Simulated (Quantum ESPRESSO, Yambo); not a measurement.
# Quasiparticle gap of SnS2 (P-3m1) in Yambo, part 3 of 3

How does a plane-wave GW calculation on SnS2 (P-3m1) run from the first input to the gap?

Quantum ESPRESSO 7.5 and Yambo 5.3.0; PBE and many-body steps on it, plane waves. Known limits of the many-body steps: not at the basis limit; no spin-orbit coupling; coarse k mesh.

So far. Step 3 (Bands along the symmetry lines): The gap is 1.368 eV, −0.076 eV from the run before at this level. Step 4 (Empty states on the mesh, 3×3×2 mesh, 117 bands): On this mesh the gap is 1.870 eV. The earlier step found 1.444 eV, so this mesh misses an edge.

### Step 6. Screening and self-energy, 3×3×2 mesh, 117 bands, screening to 129.3 eV

G0W0 replaces the xc potential by the self-energy, built once from these orbitals. Only a window of levels is corrected, while the sums run over the empty bands that the input names.

This step: G0W0 on PBE, plane waves, norm-conserving pseudopotentials.

The input, gw1.in:

```
HF_and_locXC
gw0
dyson
ppa
em1d
rim_cut
RandQpts= 1000000
RandGvec= 1 RL
EXXRLvcs= 84 Ry
VXCRLvcs= 336 Ry
Chimod= "HARTREE"
% BndsRnXp
 1 | 117 |
%
NGsBlkXp= 9.5 Ry
% LongDrXp
 1 | 1 | 1 |
%
% GbndRnge
 1 | 117 |
%
DysSolver= "n"
ExtendOut
PPAPntXp= 27.21138 eV
% QPkrange
 1 | 1 | 16 | 19 |
 4 | 4 | 16 | 19 |
%
```

Run with:

```console
$ OMP_NUM_THREADS=1 mpirun -n 16 yambo -F gw1.in -J gw1 -C gw1 > gw1.log
```

The program printed:

```text
 Yambo, version 5.3.0

 [02] CORE Variables Setup
 =========================

  [... cell, symmetries and grids as in the set-up ...]

  [02.05] Energies & Occupations
  ==============================

  [X] === General ===
  [X] Electronic Temperature                        :  0.000000  0.000000 [eV K]
  [X] Bosonic    Temperature                        :  0.000000  0.000000 [eV K]
  [X] Finite Temperature mode                       : no
  [X] El. density                                   :  0.50124E+24 [cm-3]
  [X] Fermi Level                                   :  7.443393 [eV]

  [X] === Gaps and Widths ===
  [X] Conduction Band Min                           :  1.870316 [eV]
  [X] Valence Band Max                              :  0.000000 [eV]
  [X] Filled Bands                                  :  17
  [X] Empty Bands                                   :   18  117
  [X] Direct Gap                                    :  1.920362 [eV]
  [X] Direct Gap localized at k                     :  1
  [X] Indirect Gap                                  :  1.870316 [eV]
  [X] Indirect Gap between kpts                     :   1   4
  [X] Last valence band width                       :  1.427714 [eV]
  [X] 1st conduction band width                     :  1.258406 [eV]

 [03] Transferred momenta grid and indexing
 ==========================================

 IBZ Q-points                                      :   6
 BZ  Q-points                                      :  18

 K/Q-points units:
 rlu = crystal or reduced units; cc = cartesian coordinates; iku = interal k-units

 Q [1]          [rlu]:  0.000000  0.000000  0.000000
 Q [2]          [rlu]:  0.000000  0.000000 -0.500000
 Q [3]          [rlu]:  0.71465E-16  0.33333       0.0000
 Q [4]          [rlu]:  0.71465E-16  0.33333     -0.50000
 Q [5]          [rlu]:  0.333333  0.333333  0.000000
 Q [6]          [rlu]:  0.333333  0.333333 -0.500000

 [04] Coloumb potential Random Integration (RIM)
 ===============================================

  [04.01] RIM initialization
  ==========================

  * Diagonal components only detected *

  8 x (sBL volume)        :  0.240839 [a.u.]
  sBZ random points       :  1000000
  Points outside the sBZ  :   7994252
  RL volume               :  0.541887 [a.u.]
  Integrated volume       :  0.542276 [a.u.]

  [04.02] RIM integrals
  =====================

  Gamma point sphere radius             :  0.112856 [a.u.]
  Points outside the sphere             :   799564
  [Int_sBZ(q=0) 1/q^2]*(Vol_sBZ)^(-1/3) =:  7.694904
                                 should be <:  7.795600

  Summary of Coulomb integrals for non-metallic bands |Q|[au] RIM/Bare

  Q [1] 0.100000E-4 0.987083 * Q [2] 0.282088 0.996025
  Q [3] 0.351043 1.084584 * Q [4] 0.450339 1.046747
  Q [5] 0.608024 1.029769 * Q [6] 0.670274 1.022835

 [05] Dipoles
 ============

  [05.01] Setup: observables and procedures
  =========================================

  [WARNING] [x,Vnl] slows the Dipoles computation. To neglect it rename the ns.kb_pp file

 [06] Dynamic Dielectric Matrix (PPA)
 ====================================

 [SLK-Inversion]  Pools        :   4
 [SLK-Inversion]  BLACS grid   :  2  2

 [WR./gw1//ndb.pp]---------------------------------------------------------------
  Brillouin Zone Q/K grids (IBZ/BZ)                :   6  18   6  18
  RL vectors                                       :   7307 [WF]
  Coulomb cutoff potential                         : none
  Electronic Temperature                           :  0.000000 [K]
  Bosonic    Temperature                           :  0.000000 [K]
  PPA    diel. fun.  energies                      : Perdew, Burke & Ernzerhof(X)+Perdew, Burke & Ernzerhof(C)
  wavefunctions                                    : Perdew, Burke & Ernzerhof(X)+Perdew, Burke & Ernzerhof(C)
  Global Gauge                                     : length
  X matrix size                                    :  263
  X band range                                     :    1  117
  X e/h energy range                               : -1.000000 -1.000000 [eV]
  X Time ordering                                  : R
  X Hxc Kernel                                     : HARTREE
  X Drude frequency                                :  0.000000  0.000000
  X poles                                          :  100.0000 [o/o]
  RL vectors in the sum                            :   7307
  [r,Vnl] included                                 : yes
  Field direction                                  :  0.577350E-5  0.577350E-5  0.577350E-5
  BZ energy Double Grid                            : no
  BZ energy DbGd points                            : 0
  BZ Q point size factor                           : -1.000000
  X Optical Averaged directions                    : none

 [07] Local Exchange-Correlation + Non-Local Fock
 ================================================

 [VXC] Plane waves :   47651
 [EXS] Plane waves :   5943

 QP @ state[ 1 ] K range:  1  1
 QP @ state[ 1 ] b range:  16  19
 QP @ state[ 2 ] K range:   4   4
 QP @ state[ 2 ] b range:  16  19

 [xc] Functional : Perdew, Burke & Ernzerhof(X)+Perdew, Burke & Ernzerhof(C)
 [xc] LIBXC used to calculate xc functional
  PP Number of Atomic Species                      :  2
  NLCC RL compoments                               :   47651
  PP Number of Atomic Species                      :  2
  NLCC RL compoments                               :   47651

 [xc] E_xc :  -22.39136 [Ha]
      E_xc :  -44.78273 [Ry]

  Local XC kind (lXC) : Perdew, Burke & Ernzerhof(X)+Perdew, Burke & Ernzerhof(C)
  Non-Local XC kind (nlXC) : Hartree-Fock

  Corrections @ K [1] :  [eV]
 <16|nlXC|16> = -16.27696 -0.79231E-18 <16|lXC|16> = -13.63383  0.000000
 <17|nlXC|17> = -16.06832  0.92786E-17 <17|lXC|17> = -13.50090 -0.18882E-15
 <18|nlXC|18> = -8.948304  0.16144E-17 <18|lXC|18> = -13.07485  0.37763E-15
 <19|nlXC|19> = -6.255524 -0.17876E-17 <19|lXC|19> = -10.90199  0.23602E-16

  Corrections @ K [4] :  [eV]
 <16|nlXC|16> = -15.59530  0.41190E-17 <16|lXC|16> = -12.71528  0.94408E-16
 <17|nlXC|17> = -16.03539 -0.76408E-17 <17|lXC|17> = -13.33430  0.000000
 <18|nlXC|18> = -9.059581 -0.41026E-17 <18|lXC|18> = -12.87059  0.70806E-16
 <19|nlXC|19> = -6.332873  0.16152E-17 <19|lXC|19> = -11.00941 -0.47204E-16

 [08] Dyson equation: Newton solver
 ==================================

  [08.01] G0W0 (W PPA)
  ====================

  [  GW  ] Bands range     :    1  117
  [GW/PPA] G damping       :  0.100000 [eV]

  QP @ state[ 1 ] K range:  1  1
  QP @ state[ 1 ] b range:  16  19
  QP @ state[ 2 ] K range:   4   4
  QP @ state[ 2 ] b range:  16  19

   Sc/G bands                                       :    1  117
   Sc/G damping                                     :  0.100000 ev
   Sc bands terminator                              : no
   Sx RL components                                 :   5943

   QP @ state[ 1 ] K range                          :  1  1
   QP @ state[ 1 ] b range                          :  16  19
   QP @ state[ 2 ] K range                          :   4   4
   QP @ state[ 2 ] b range                          :  16  19
   GF energies kind                                 : Perdew, Burke & Ernzerhof(X)+Perdew, Burke & Ernzerhof(C)
   GF WF`s kind                                     : Perdew, Burke & Ernzerhof(X)+Perdew, Burke & Ernzerhof(C)
   Xs energies kind                                 : Perdew, Burke & Ernzerhof(X)+Perdew, Burke & Ernzerhof(C)
   Xs WF`s kind                                     : Perdew, Burke & Ernzerhof(X)+Perdew, Burke & Ernzerhof(C)

 [11] Game Over & Game summary
```

Numbers from this step:

```yaml
g0w0_gap_on_the_points_computed: 2.761 eV
starting_gap_on_the_mesh: 1.870 eV
k_of_the_valence_top: 0, 0, 0
k_of_the_conduction_bottom: 0, 0.3333, -0.5
least_direct_g0w0_gap_on_the_computed_points: 2.831 eV
z_at_the_valence_top: 0.7727
z_at_the_conduction_bottom: 0.7953
```

The gap on the mesh goes from 1.87 eV to 2.76 eV, a correction of +0.89 eV. The start differs from the 1.44 eV found before because the two sample other k points.

Limits: finite bands, cutoff and mesh; no spin-orbit coupling; coarse k mesh. v1 is the top filled band, c1 the lowest empty one. Levels before and after the correction, in eV, zero at the valence-band top of each column:

```csv
,conduction bottom,valence top
Kohn-Sham,1.87,0.00
G0W0,2.76,0.00
```

|  | level | energy (eV) |
| --- | --- | --- |
| Kohn-Sham | Γ v2 | -0.317 |
| Kohn-Sham | Γ v1 | 0.000 |
| Kohn-Sham | Γ c1 | 1.920 |
| Kohn-Sham | Γ c2 | 3.729 |
| Kohn-Sham | (0 0.333 -0.5) v2 | -1.051 |
| Kohn-Sham | (0 0.333 -0.5) v1 | -0.501 |
| Kohn-Sham | (0 0.333 -0.5) c1 | 1.870 |
| Kohn-Sham | (0 0.333 -0.5) c2 | 4.985 |
| G0W0 | Γ v2 | -0.299 |
| G0W0 | Γ v1 | 0.000 |
| G0W0 | Γ c1 | 2.831 |
| G0W0 | Γ c2 | 4.532 |
| G0W0 | (0 0.333 -0.5) v2 | -1.129 |
| G0W0 | (0 0.333 -0.5) v1 | -0.515 |
| G0W0 | (0 0.333 -0.5) c1 | 2.761 |
| G0W0 | (0 0.333 -0.5) c2 | 5.782 |

### Step 7. Where the time went

Times are wall times on the hardware named with each run, good to a factor of about two.

| step | time | memory (GiB) |
| --- | --- | --- |
| ground state | 5 s | 0.95 |
| bands along the symmetry lines | 4.1 s | 0.95 |
| empty states on the mesh | 4 s | 0.95 |

### Step 8. Results

- PBE gap: 1.37 eV, indirect
- G0W0 gap on the mesh: 2.76 eV
- G0W0 gap over the zone (rigid shift): 2.26 eV
- GW settings: 3×3×2 mesh, 117 bands, screening to 129.3 eV, Godby-Needs plasmon pole
- known limits: not at the basis limit; no spin-orbit coupling; coarse k mesh

What this shows: G0W0 moves the gap on the mesh from 1.87 eV to 2.76 eV (+0.89 eV), with Z of 0.77 and 0.80 at the edges. The mesh misses the band edges by 0.50 eV in all; a rigid shift gives 2.26 eV for the zone. Only 2 of the mesh's irreducible points were corrected, so a valley elsewhere could overtake. The dearest step here is «screening and self-energy». Bands and cutoff are finite, so the gap is not at the basis limit. The miss can reach some tenths of an eV and take either sign; the mesh is an error of its own. In the G0W0 run levels were corrected at 2 k points alone, so a gap called «on the mesh» is the least over those, and an edge elsewhere would be missed. A denser mesh or path gives a starting gap of 1.37 eV: the GW mesh misses a band edge, so its gaps are not the fundamental one. The 3×3×2 mesh is coarse for this cell, which bears on the long-range parts of exchange and screening. The many-body steps are scalar-relativistic: spin-orbit coupling is not in them.

[Paths, hosts, dates, memory and timing lines, banners, echoed tables and standing remarks are left out of the program output.]

[Logs are printed without paths, hosts, clocks, repeated set-up lines and the standing remarks that a program may print on its own settings, such as how far it seeks lower states.]

[Runs of the session that timed out or met a known fault of the program may be left out.]

[Hosts, paths, dates, database ids (printed as entryN), source tags and the programs' standing remarks are cut or masked in the printed files.]
